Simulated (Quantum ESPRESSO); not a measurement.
# BaF2 (Frankdicksonite): converging a phonon run, part 4 of 8

Which settings are enough for the phonons of BaF2 (Frankdicksonite)?

Quantum ESPRESSO 7.5; DFT LDA, scalar-relativistic, plane waves, PseudoDojo norm-conserving pseudopotentials.

So far. Step 16 (Linear response at Γ, cutoff 84 Ry): The highest optical mode without the LO-TO term lies at 258.8 cm⁻¹, -1.1 from the run before, and the lowest at 202.2 cm⁻¹. Step 18 (Zone-centre response, cutoff 105 Ry): The highest optical mode without the LO-TO term lies at 258.8 cm⁻¹, +0.0 from the run before, and the lowest at 202.2 cm⁻¹. The relaxed cell has a = 6.060 Å (conventional setting).

### Step 19. The series together: ecutwfc

No sum rule. Series, by row:

| ecutwfc (Ry) | mode 1 (cm⁻¹) | mode 2 (cm⁻¹) | mode 3 (cm⁻¹) | mode 4 (cm⁻¹) | mode 5 (cm⁻¹) | mode 6 (cm⁻¹) | mode 7 (cm⁻¹) | mode 8 (cm⁻¹) | mode 9 (cm⁻¹) | mean ε∞ | pressure (GPa) | CPU time (s) |
| --- | --- | --- | --- | --- | --- | --- | --- | --- | --- | --- | --- | --- |
| 29 | -91.59 | -91.59 | -91.59 | -71.32 | -71.32 | -71.32 | 187.3 | 187.3 | 187.3 | 2.598 | -187.3 | 353 |
| 42 | 3.87 | 3.87 | 3.87 | 203.5 | 203.5 | 203.5 | 211.3 | 211.3 | 211.3 | 2.472 | -79.05 | 704.5 |
| 55 | 0.59 | 0.59 | 0.59 | 202.4 | 202.4 | 202.4 | 261.8 | 261.8 | 261.8 | 2.45 | -19.01 | 979.2 |
| 67 | 1.84 | 1.84 | 1.84 | 202.1 | 202.1 | 202.1 | 259.8 | 259.8 | 259.8 | 2.449 | -2.69 | 1322 |
| 84 | 1.45 | 1.45 | 1.45 | 202.2 | 202.2 | 202.2 | 258.8 | 258.8 | 258.8 | 2.449 | -0.01 | 1598 |
| 105 | 1.33 | 1.33 | 1.33 | 202.2 | 202.2 | 202.2 | 258.8 | 258.8 | 258.8 | 2.449 | 0 | 3008 |

Shifts of the modes along the series. The frequency less that of the tightest run by ecutwfc:

| ecutwfc (Ry) | optical mode 1 (cm⁻¹) | optical mode 4 (cm⁻¹) |
| --- | --- | --- |
| 29.0 | -294 | -71.4 |
| 42.0 | 1.33 | -47.5 |
| 55.0 | 0.19 | 3.07 |
| 67.0 | -0.06 | 1.08 |
| 84.0 | 0 | 0 |
| 105.0 | 0 | 0 |

The loosest runs are far off; in its optical modes the run next to the reference lies 0.00 cm⁻¹ from it.

### Step 20. Self-consistent run for the response, k mesh 2×2×2

scf.in reads:

```
&CONTROL
  calculation = 'scf'
  prefix      = 'x'
  outdir      = './tmp'
  pseudo_dir  = './pseudo'
  tprnfor     = .true.
  tstress     = .true.
/
&SYSTEM
  ibrav       = 0
  nat         = 3
  ntyp        = 2
  ecutwfc     = 84.0
  occupations = 'fixed'
  nbnd        = 14
/
&ELECTRONS
  conv_thr         = 1.0d-12
  mixing_beta      = 0.7
  electron_maxstep = 100
/
ATOMIC_SPECIES
 Ba    137.3270  Ba.upf
 F      18.9984  F.upf
CELL_PARAMETERS angstrom
    -3.029992242    0.000000000    3.029992242
     0.000000000    3.029992242    3.029992242
    -3.029992242    3.029992242    0.000000000
ATOMIC_POSITIONS crystal
 Ba     0.000000000   0.000000000   0.000000000
 F      0.750000000   0.750000000   0.750000000
 F      0.250000000   0.250000000   0.250000000
K_POINTS automatic
 2 2 2 0 0 0
```

On the command line:

```sh
> OMP_NUM_THREADS=1 mpirun -n 8 pw.x -nk 2 -in scf.in > scf.out
```

The program printed:

```text
[banners, grids, parts of the stress and lines that vanish by symmetry left out]
[banner, memory and clock lines left out]
Program PWSCF v.7.5

[...]
kinetic-energy cutoff     =      84.0000  Ry
     charge density cutoff     =     336.0000  Ry
     scf convergence threshold =      1.0E-12
[...]
Exchange-correlation= SLA  PW   NOGX NOGC
                           (   1   4   0   0   0   0   0)
[...]
48 Sym. Ops., with inversion, found
[...]
number of k points=     3
[...]
End of self-consistent calculation
[...]
highest occupied, lowest unoccupied level (ev):     3.3654   10.1898
!    total energy              =    -155.16310375 Ry
[...]
convergence has been achieved in  12 iterations
[...]
atom    1 type  1   force =     0.00000000    0.00000000   -0.00000000
     atom    2 type  2   force =    -0.00000000   -0.00000000   -0.00000000
     atom    3 type  2   force =    -0.00000000   -0.00000000    0.00000000
     Total force =     0.000000     Total SCF correction =     0.000000
[...]
total   stress  (Ry/bohr**3)                   (kbar)     P=        6.63
[...]
XML data file, charge density, pseudopotentials, collected wavefunctions
```

Wall time 3.2 s (8 MPI ranks of Intel Xeon at 2.70GHz, shared host); 23 s of CPU time.

### Step 21. Zone-centre response, k mesh 2×2×2

The response is a sum over the zone, so the k mesh is scanned at a fixed cell.

It starts from a fresh copy of the ground state of step 20.

ph.in reads:

```
phonons
&INPUTPH
  prefix = 'x'
  outdir = './tmp'
  fildyn = 's.dyn'
  tr2_ph = 1.0d-18
  epsil  = .true.
/
0.000000000000 0.000000000000 0.000000000000
```

On the command line:

```sh
> OMP_NUM_THREADS=1 mpirun -n 8 ph.x -nk 2 -in ph.in > ph.out
```

The program printed:

```text
[banners, grids, parts of the stress and lines that vanish by symmetry left out]
[banner, memory and clock lines left out]
Program PHONON v.7.5

[...]
Exchange-correlation= PW
                           (   1   4   0   0   0   0   0)
[...]
kinetic-energy cut-off    =      84.0000  Ry
     charge density cut-off    =     336.0000  Ry
     convergence threshold     =      1.0E-18
[...]
Exchange-correlation= PW
                           (   1   4   0   0   0   0   0)
[...]
q = (   0.0000000   0.0000000   0.0000000 )
     49 Sym.Ops. (with q -> -q+G )
     G cutoff =  558.0721  (   9798 G-vectors)     FFT grid: ( 48, 48, 48)
     number of k points=     3
[...]
Mode symmetry, O_h (m-3m)  point group:
[...]
Dielectric constant
[...]
End of electric fields calculation
          Dielectric constant in cartesian axis
          (       2.564765044      -0.000000000      -0.000000000 )
[...]
Effective charges Sum: Mean:       -0.30506
[...]
Effective charges (d Force / dE) in cartesian axis with asr applied:
           atom    1  Ba    Mean Z*:        2.62649
[...]
atom    2  F     Mean Z*:       -1.31324
[...]
atom    3  F     Mean Z*:       -1.31324
[...]
q = (    0.000000000   0.000000000   0.000000000 )
[...]
freq (    1) =       0.026704 [THz] =       0.890740 [cm-1]
     freq (    2) =       0.026704 [THz] =       0.890740 [cm-1]
     freq (    3) =       0.026704 [THz] =       0.890740 [cm-1]
     freq (    4) =       5.933010 [THz] =     197.903918 [cm-1]
     freq (    5) =       5.933010 [THz] =     197.903918 [cm-1]
     freq (    6) =       5.933010 [THz] =     197.903918 [cm-1]
     freq (    7) =       7.800373 [THz] =     260.192420 [cm-1]
     freq (    8) =       7.800373 [THz] =     260.192420 [cm-1]
     freq (    9) =       7.800373 [THz] =     260.192420 [cm-1]
[...]
Mode symmetry, O_h (m-3m)  point group:
     freq (   1-   3) =          0.9  [cm-1]   --> T_1u G_15  G_4- I
     freq (   4-   6) =        197.9  [cm-1]   --> T_1u G_15  G_4- I
     freq (   7-   9) =        260.2  [cm-1]   --> T_2g G_25' G_5+ R
```

Elapsed: 50 s, on 8 MPI ranks; 6.6 min of CPU time.

### Step 22. Self-consistent run for the response, k mesh 3×3×3

Edit scf.in of step 20 so:

```diff
@@ -33,2 +33,2 @@
 K_POINTS automatic
- 2 2 2 0 0 0
+ 3 3 3 0 0 0
```

On the command line:

```sh
> OMP_NUM_THREADS=1 mpirun -n 8 pw.x -nk 4 -in scf.in > scf.out
```

The program printed:

```text
[banners, grids, parts of the stress and lines that vanish by symmetry left out]
[banner, memory and clock lines left out]
Program PWSCF v.7.5

[...]
kinetic-energy cutoff     =      84.0000  Ry
     charge density cutoff     =     336.0000  Ry
     scf convergence threshold =      1.0E-12
[...]
Exchange-correlation= SLA  PW   NOGX NOGC
                           (   1   4   0   0   0   0   0)
[...]
48 Sym. Ops., with inversion, found
[...]
number of k points=     4
[...]
End of self-consistent calculation
[...]
highest occupied, lowest unoccupied level (ev):     3.3855   10.1822
!    total energy              =    -155.16839136 Ry
[...]
convergence has been achieved in  13 iterations
[...]
atom    1 type  1   force =     0.00000000   -0.00000000    0.00000000
     atom    2 type  2   force =     0.00000000    0.00000000   -0.00000000
     atom    3 type  2   force =    -0.00000000   -0.00000000    0.00000000
     Total force =     0.000000     Total SCF correction =     0.000000
[...]
total   stress  (Ry/bohr**3)                   (kbar)     P=       -0.06
[...]
XML data file, charge density, pseudopotentials, collected wavefunctions
```

Elapsed: 3.3 s, on 8 MPI ranks; 24 s of CPU time.

### Step 23. Zone-centre response, k mesh 3×3×3

It starts from a fresh copy of the ground state of step 22.

ph.in is that of step 21.

On the command line:

```sh
> OMP_NUM_THREADS=1 mpirun -n 8 ph.x -nk 4 -in ph.in > ph.out
```

The program printed:

```text
[banners, grids, parts of the stress and lines that vanish by symmetry left out]
[banner, memory and clock lines left out]
Program PHONON v.7.5

[...]
Exchange-correlation= PW
                           (   1   4   0   0   0   0   0)
[...]
kinetic-energy cut-off    =      84.0000  Ry
     charge density cut-off    =     336.0000  Ry
     convergence threshold     =      1.0E-18
[...]
Exchange-correlation= PW
                           (   1   4   0   0   0   0   0)
[...]
q = (   0.0000000   0.0000000   0.0000000 )
     49 Sym.Ops. (with q -> -q+G )
     G cutoff =  558.0721  (  19594 G-vectors)     FFT grid: ( 48, 48, 48)
     number of k points=     4
[...]
Mode symmetry, O_h (m-3m)  point group:
[...]
Dielectric constant
[...]
End of electric fields calculation
          Dielectric constant in cartesian axis
          (       2.456295281      -0.000000000       0.000000000 )
[...]
Effective charges Sum: Mean:       -0.01115
[...]
Effective charges (d Force / dE) in cartesian axis with asr applied:
           atom    1  Ba    Mean Z*:        2.61321
[...]
atom    2  F     Mean Z*:       -1.30661
[...]
atom    3  F     Mean Z*:       -1.30661
[...]
q = (    0.000000000   0.000000000   0.000000000 )
[...]
freq (    1) =      -0.033090 [THz] =      -1.103761 [cm-1]
     freq (    2) =      -0.033090 [THz] =      -1.103761 [cm-1]
     freq (    3) =      -0.033090 [THz] =      -1.103761 [cm-1]
     freq (    4) =       6.053462 [THz] =     201.921751 [cm-1]
     freq (    5) =       6.053462 [THz] =     201.921751 [cm-1]
     freq (    6) =       6.053462 [THz] =     201.921751 [cm-1]
     freq (    7) =       7.746194 [THz] =     258.385208 [cm-1]
     freq (    8) =       7.746194 [THz] =     258.385208 [cm-1]
     freq (    9) =       7.746194 [THz] =     258.385208 [cm-1]
[...]
Mode symmetry, O_h (m-3m)  point group:
     freq (   1-   3) =         -1.1  [cm-1]   --> T_1u G_15  G_4- I
     freq (   4-   6) =        201.9  [cm-1]   --> T_1u G_15  G_4- I
     freq (   7-   9) =        258.4  [cm-1]   --> T_2g G_25' G_5+ R
```

It took 52 s on 8 MPI ranks; 6.9 min of CPU time.

### Step 24. Self-consistent run for the response, k mesh 4×4×4

Edit scf.in of step 22 so:

```diff
@@ -33,2 +33,2 @@
 K_POINTS automatic
- 3 3 3 0 0 0
+ 4 4 4 0 0 0
```

On the command line:

```sh
> OMP_NUM_THREADS=1 mpirun -n 8 pw.x -nk 8 -in scf.in > scf.out
```

The program printed:

```text
[banners, grids, parts of the stress and lines that vanish by symmetry left out]
[banner, memory and clock lines left out]
Program PWSCF v.7.5

[...]
kinetic-energy cutoff     =      84.0000  Ry
     charge density cutoff     =     336.0000  Ry
     scf convergence threshold =      1.0E-12
[...]
Exchange-correlation= SLA  PW   NOGX NOGC
                           (   1   4   0   0   0   0   0)
[...]
48 Sym. Ops., with inversion, found
[...]
number of k points=     8
[...]
End of self-consistent calculation
[...]
highest occupied, lowest unoccupied level (ev):     3.4695   10.1815
!    total energy              =    -155.16844645 Ry
[...]
convergence has been achieved in  11 iterations
[...]
atom    1 type  1   force =     0.00000000    0.00000000    0.00000000
     atom    2 type  2   force =    -0.00000000   -0.00000000    0.00000000
     atom    3 type  2   force =     0.00000000    0.00000000    0.00000000
     Total force =     0.000000     Total SCF correction =     0.000000
[...]
total   stress  (Ry/bohr**3)                   (kbar)     P=       -0.09
[...]
XML data file, charge density, pseudopotentials, collected wavefunctions
```

Run time: 4.8 s. Hardware: 8 MPI ranks; 36 s of CPU time.

### Step 25. Linear response at Γ, k mesh 4×4×4

It starts from a fresh copy of the ground state of step 24.

ph.in is that of step 23.

On the command line:

```sh
> OMP_NUM_THREADS=1 mpirun -n 8 ph.x -nk 8 -in ph.in > ph.out
```

The program printed:

```text
[banners, grids, parts of the stress and lines that vanish by symmetry left out]
[banner, memory and clock lines left out]
Program PHONON v.7.5

[...]
Exchange-correlation= PW
                           (   1   4   0   0   0   0   0)
[...]
kinetic-energy cut-off    =      84.0000  Ry
     charge density cut-off    =     336.0000  Ry
     convergence threshold     =      1.0E-18
[...]
Exchange-correlation= PW
                           (   1   4   0   0   0   0   0)
[...]
q = (   0.0000000   0.0000000   0.0000000 )
     49 Sym.Ops. (with q -> -q+G )
     G cutoff =  558.0721  (  39189 G-vectors)     FFT grid: ( 48, 48, 48)
     number of k points=     8
[...]
Mode symmetry, O_h (m-3m)  point group:
[...]
Dielectric constant
[...]
End of electric fields calculation
          Dielectric constant in cartesian axis
          (       2.450040550      -0.000000000      -0.000000000 )
[...]
Effective charges Sum: Mean:       -0.00252
[...]
Effective charges (d Force / dE) in cartesian axis with asr applied:
           atom    1  Ba    Mean Z*:        2.61567
[...]
atom    2  F     Mean Z*:       -1.30784
[...]
atom    3  F     Mean Z*:       -1.30784
[...]
q = (    0.000000000   0.000000000   0.000000000 )
[...]
freq (    1) =      -0.010436 [THz] =      -0.348099 [cm-1]
     freq (    2) =      -0.010436 [THz] =      -0.348099 [cm-1]
     freq (    3) =      -0.010436 [THz] =      -0.348099 [cm-1]
     freq (    4) =       6.061188 [THz] =     202.179483 [cm-1]
     freq (    5) =       6.061188 [THz] =     202.179483 [cm-1]
     freq (    6) =       6.061188 [THz] =     202.179483 [cm-1]
     freq (    7) =       7.757321 [THz] =     258.756373 [cm-1]
     freq (    8) =       7.757321 [THz] =     258.756373 [cm-1]
     freq (    9) =       7.757321 [THz] =     258.756373 [cm-1]
[...]
Mode symmetry, O_h (m-3m)  point group:
     freq (   1-   3) =         -0.3  [cm-1]   --> T_1u G_15  G_4- I
     freq (   4-   6) =        202.2  [cm-1]   --> T_1u G_15  G_4- I
     freq (   7-   9) =        258.8  [cm-1]   --> T_2g G_25' G_5+ R
```

Wall time 68 s (8 MPI ranks).

### Step 26. Ground state, k mesh 6×6×6

Edit scf.in of step 24 so:

```diff
@@ -33,2 +33,2 @@
 K_POINTS automatic
- 4 4 4 0 0 0
+ 6 6 6 0 0 0
```

On the command line:

```sh
> OMP_NUM_THREADS=1 mpirun -n 8 pw.x -nk 8 -in scf.in > scf.out
```

The program printed:

```text
[banners, grids, parts of the stress and lines that vanish by symmetry left out]
[banner, memory and clock lines left out]
Program PWSCF v.7.5

[...]
kinetic-energy cutoff     =      84.0000  Ry
     charge density cutoff     =     336.0000  Ry
     scf convergence threshold =      1.0E-12
[...]
Exchange-correlation= SLA  PW   NOGX NOGC
                           (   1   4   0   0   0   0   0)
[...]
48 Sym. Ops., with inversion, found
[...]
number of k points=    16
[...]
End of self-consistent calculation
[...]
highest occupied, lowest unoccupied level (ev):     3.4318   10.1814
!    total energy              =    -155.16845027 Ry
[...]
convergence has been achieved in  14 iterations
[...]
atom    1 type  1   force =     0.00000000    0.00000000   -0.00000000
     atom    2 type  2   force =     0.00000000    0.00000000   -0.00000000
     atom    3 type  2   force =     0.00000000    0.00000000    0.00000000
     Total force =     0.000000     Total SCF correction =     0.000000
[...]
total   stress  (Ry/bohr**3)                   (kbar)     P=       -0.10
[...]
XML data file, charge density, pseudopotentials, collected wavefunctions
```

Elapsed: 7.2 s, on 8 MPI ranks.

### Step 27. Linear response at Γ, k mesh 6×6×6

It starts from a fresh copy of the ground state of step 26.

ph.in is that of step 25.

On the command line:

```sh
> OMP_NUM_THREADS=1 mpirun -n 8 ph.x -nk 8 -in ph.in > ph.out
```

The program printed:

```text
[banners, grids, parts of the stress and lines that vanish by symmetry left out]
[banner, memory and clock lines left out]
Program PHONON v.7.5

[...]
Exchange-correlation= PW
                           (   1   4   0   0   0   0   0)
[...]
kinetic-energy cut-off    =      84.0000  Ry
     charge density cut-off    =     336.0000  Ry
     convergence threshold     =      1.0E-18
[...]
Exchange-correlation= PW
                           (   1   4   0   0   0   0   0)
[...]
q = (   0.0000000   0.0000000   0.0000000 )
     49 Sym.Ops. (with q -> -q+G )
     G cutoff =  558.0721  (  39189 G-vectors)     FFT grid: ( 48, 48, 48)
     number of k points=    16
[...]
Mode symmetry, O_h (m-3m)  point group:
[...]
Dielectric constant
[...]
End of electric fields calculation
          Dielectric constant in cartesian axis
          (       2.449225709      -0.000000000      -0.000000000 )
[...]
Effective charges Sum: Mean:       -0.00042
[...]
Effective charges (d Force / dE) in cartesian axis with asr applied:
           atom    1  Ba    Mean Z*:        2.61701
[...]
atom    2  F     Mean Z*:       -1.30851
[...]
atom    3  F     Mean Z*:       -1.30851
[...]
q = (    0.000000000   0.000000000   0.000000000 )
[...]
freq (    1) =      -0.025227 [THz] =      -0.841486 [cm-1]
     freq (    2) =      -0.025227 [THz] =      -0.841486 [cm-1]
     freq (    3) =      -0.025227 [THz] =      -0.841486 [cm-1]
     freq (    4) =       6.060995 [THz] =     202.173022 [cm-1]
     freq (    5) =       6.060995 [THz] =     202.173022 [cm-1]
     freq (    6) =       6.060995 [THz] =     202.173022 [cm-1]
     freq (    7) =       7.756459 [THz] =     258.727637 [cm-1]
     freq (    8) =       7.756459 [THz] =     258.727637 [cm-1]
     freq (    9) =       7.756459 [THz] =     258.727637 [cm-1]
[...]
Mode symmetry, O_h (m-3m)  point group:
     freq (   1-   3) =         -0.8  [cm-1]   --> T_1u G_15  G_4- I
     freq (   4-   6) =        202.2  [cm-1]   --> T_1u G_15  G_4- I
     freq (   7-   9) =        258.7  [cm-1]   --> T_2g G_25' G_5+ R
```

It took 99 s on 8 MPI ranks.

### Step 28. Zone-centre response, k mesh 8×8×8

It starts from a fresh copy of the ground state of step 4.

ph.in is that of step 27.

The program printed:

```text
[banners, grids, parts of the stress and lines that vanish by symmetry left out]
[banner, memory and clock lines left out]
Program PHONON v.7.5

[...]
Exchange-correlation= PW
                           (   1   4   0   0   0   0   0)
[...]
kinetic-energy cut-off    =      84.0000  Ry
     charge density cut-off    =     336.0000  Ry
     convergence threshold     =      1.0E-18
[...]
Exchange-correlation= PW
                           (   1   4   0   0   0   0   0)
[...]
q = (   0.0000000   0.0000000   0.0000000 )
     49 Sym.Ops. (with q -> -q+G )
     G cutoff =  558.0721  (  39189 G-vectors)     FFT grid: ( 48, 48, 48)
     number of k points=    29
[...]
Mode symmetry, O_h (m-3m)  point group:
[...]
Dielectric constant
[...]
End of electric fields calculation
          Dielectric constant in cartesian axis
          (       2.449192090       0.000000000      -0.000000000 )
[...]
Effective charges Sum: Mean:       -0.00009
[...]
Effective charges (d Force / dE) in cartesian axis with asr applied:
           atom    1  Ba    Mean Z*:        2.61734
[...]
atom    2  F     Mean Z*:       -1.30867
[...]
atom    3  F     Mean Z*:       -1.30867
[...]
q = (    0.000000000   0.000000000   0.000000000 )
[...]
freq (    1) =       0.043478 [THz] =       1.450257 [cm-1]
     freq (    2) =       0.043478 [THz] =       1.450257 [cm-1]
     freq (    3) =       0.043478 [THz] =       1.450257 [cm-1]
     freq (    4) =       6.061763 [THz] =     202.198658 [cm-1]
     freq (    5) =       6.061763 [THz] =     202.198658 [cm-1]
     freq (    6) =       6.061763 [THz] =     202.198658 [cm-1]
     freq (    7) =       7.757232 [THz] =     258.753413 [cm-1]
     freq (    8) =       7.757232 [THz] =     258.753413 [cm-1]
     freq (    9) =       7.757232 [THz] =     258.753413 [cm-1]
[...]
Mode symmetry, O_h (m-3m)  point group:
     freq (   1-   3) =          1.5  [cm-1]   --> T_1u G_15  G_4- I
     freq (   4-   6) =        202.2  [cm-1]   --> T_1u G_15  G_4- I
     freq (   7-   9) =        258.8  [cm-1]   --> T_2g G_25' G_5+ R
```

It took 3.1 min on 8 MPI ranks.

The highest optical mode without the LO-TO term lies at 258.8 cm⁻¹, +0.0 from the run before, and the lowest at 202.2 cm⁻¹.

### Step 29. Ground state, k mesh 12×12×12

Edit scf.in of step 26 so:

```diff
@@ -33,2 +33,2 @@
 K_POINTS automatic
- 6 6 6 0 0 0
+ 12 12 12 0 0 0
```

On the command line:

```sh
> OMP_NUM_THREADS=1 mpirun -n 8 pw.x -nk 8 -in scf.in > scf.out
```

The program printed:

```text
[banners, grids, parts of the stress and lines that vanish by symmetry left out]
[banner, memory and clock lines left out]
Program PWSCF v.7.5

[...]
kinetic-energy cutoff     =      84.0000  Ry
     charge density cutoff     =     336.0000  Ry
     scf convergence threshold =      1.0E-12
[...]
Exchange-correlation= SLA  PW   NOGX NOGC
                           (   1   4   0   0   0   0   0)
[...]
48 Sym. Ops., with inversion, found
[...]
number of k points=    72
[...]
End of self-consistent calculation
[...]
highest occupied, lowest unoccupied level (ev):     3.4694   10.1814
!    total energy              =    -155.16845019 Ry
[...]
convergence has been achieved in  13 iterations
[...]
atom    1 type  1   force =     0.00000000    0.00000000   -0.00000000
     atom    2 type  2   force =    -0.00000000   -0.00000000    0.00000000
     atom    3 type  2   force =     0.00000000    0.00000000   -0.00000000
     Total force =     0.000000     Total SCF correction =     0.000000
[...]
total   stress  (Ry/bohr**3)                   (kbar)     P=       -0.10
[...]
XML data file, charge density, pseudopotentials, collected wavefunctions
```

Elapsed: 17 s, on 8 MPI ranks; 2.2 min of CPU time.

(Part 4 of 8 ends here.)

[Host names and launcher messages were left out of these logs when they were recorded.]

[Logs are printed without paths, hosts, clocks, repeated set-up lines and the standing remarks that a program may print on its own settings, such as how far it seeks lower states.]

[Hosts, paths, dates, database ids (printed as entryN), source tags and the programs' standing remarks are cut or masked in the printed files.]
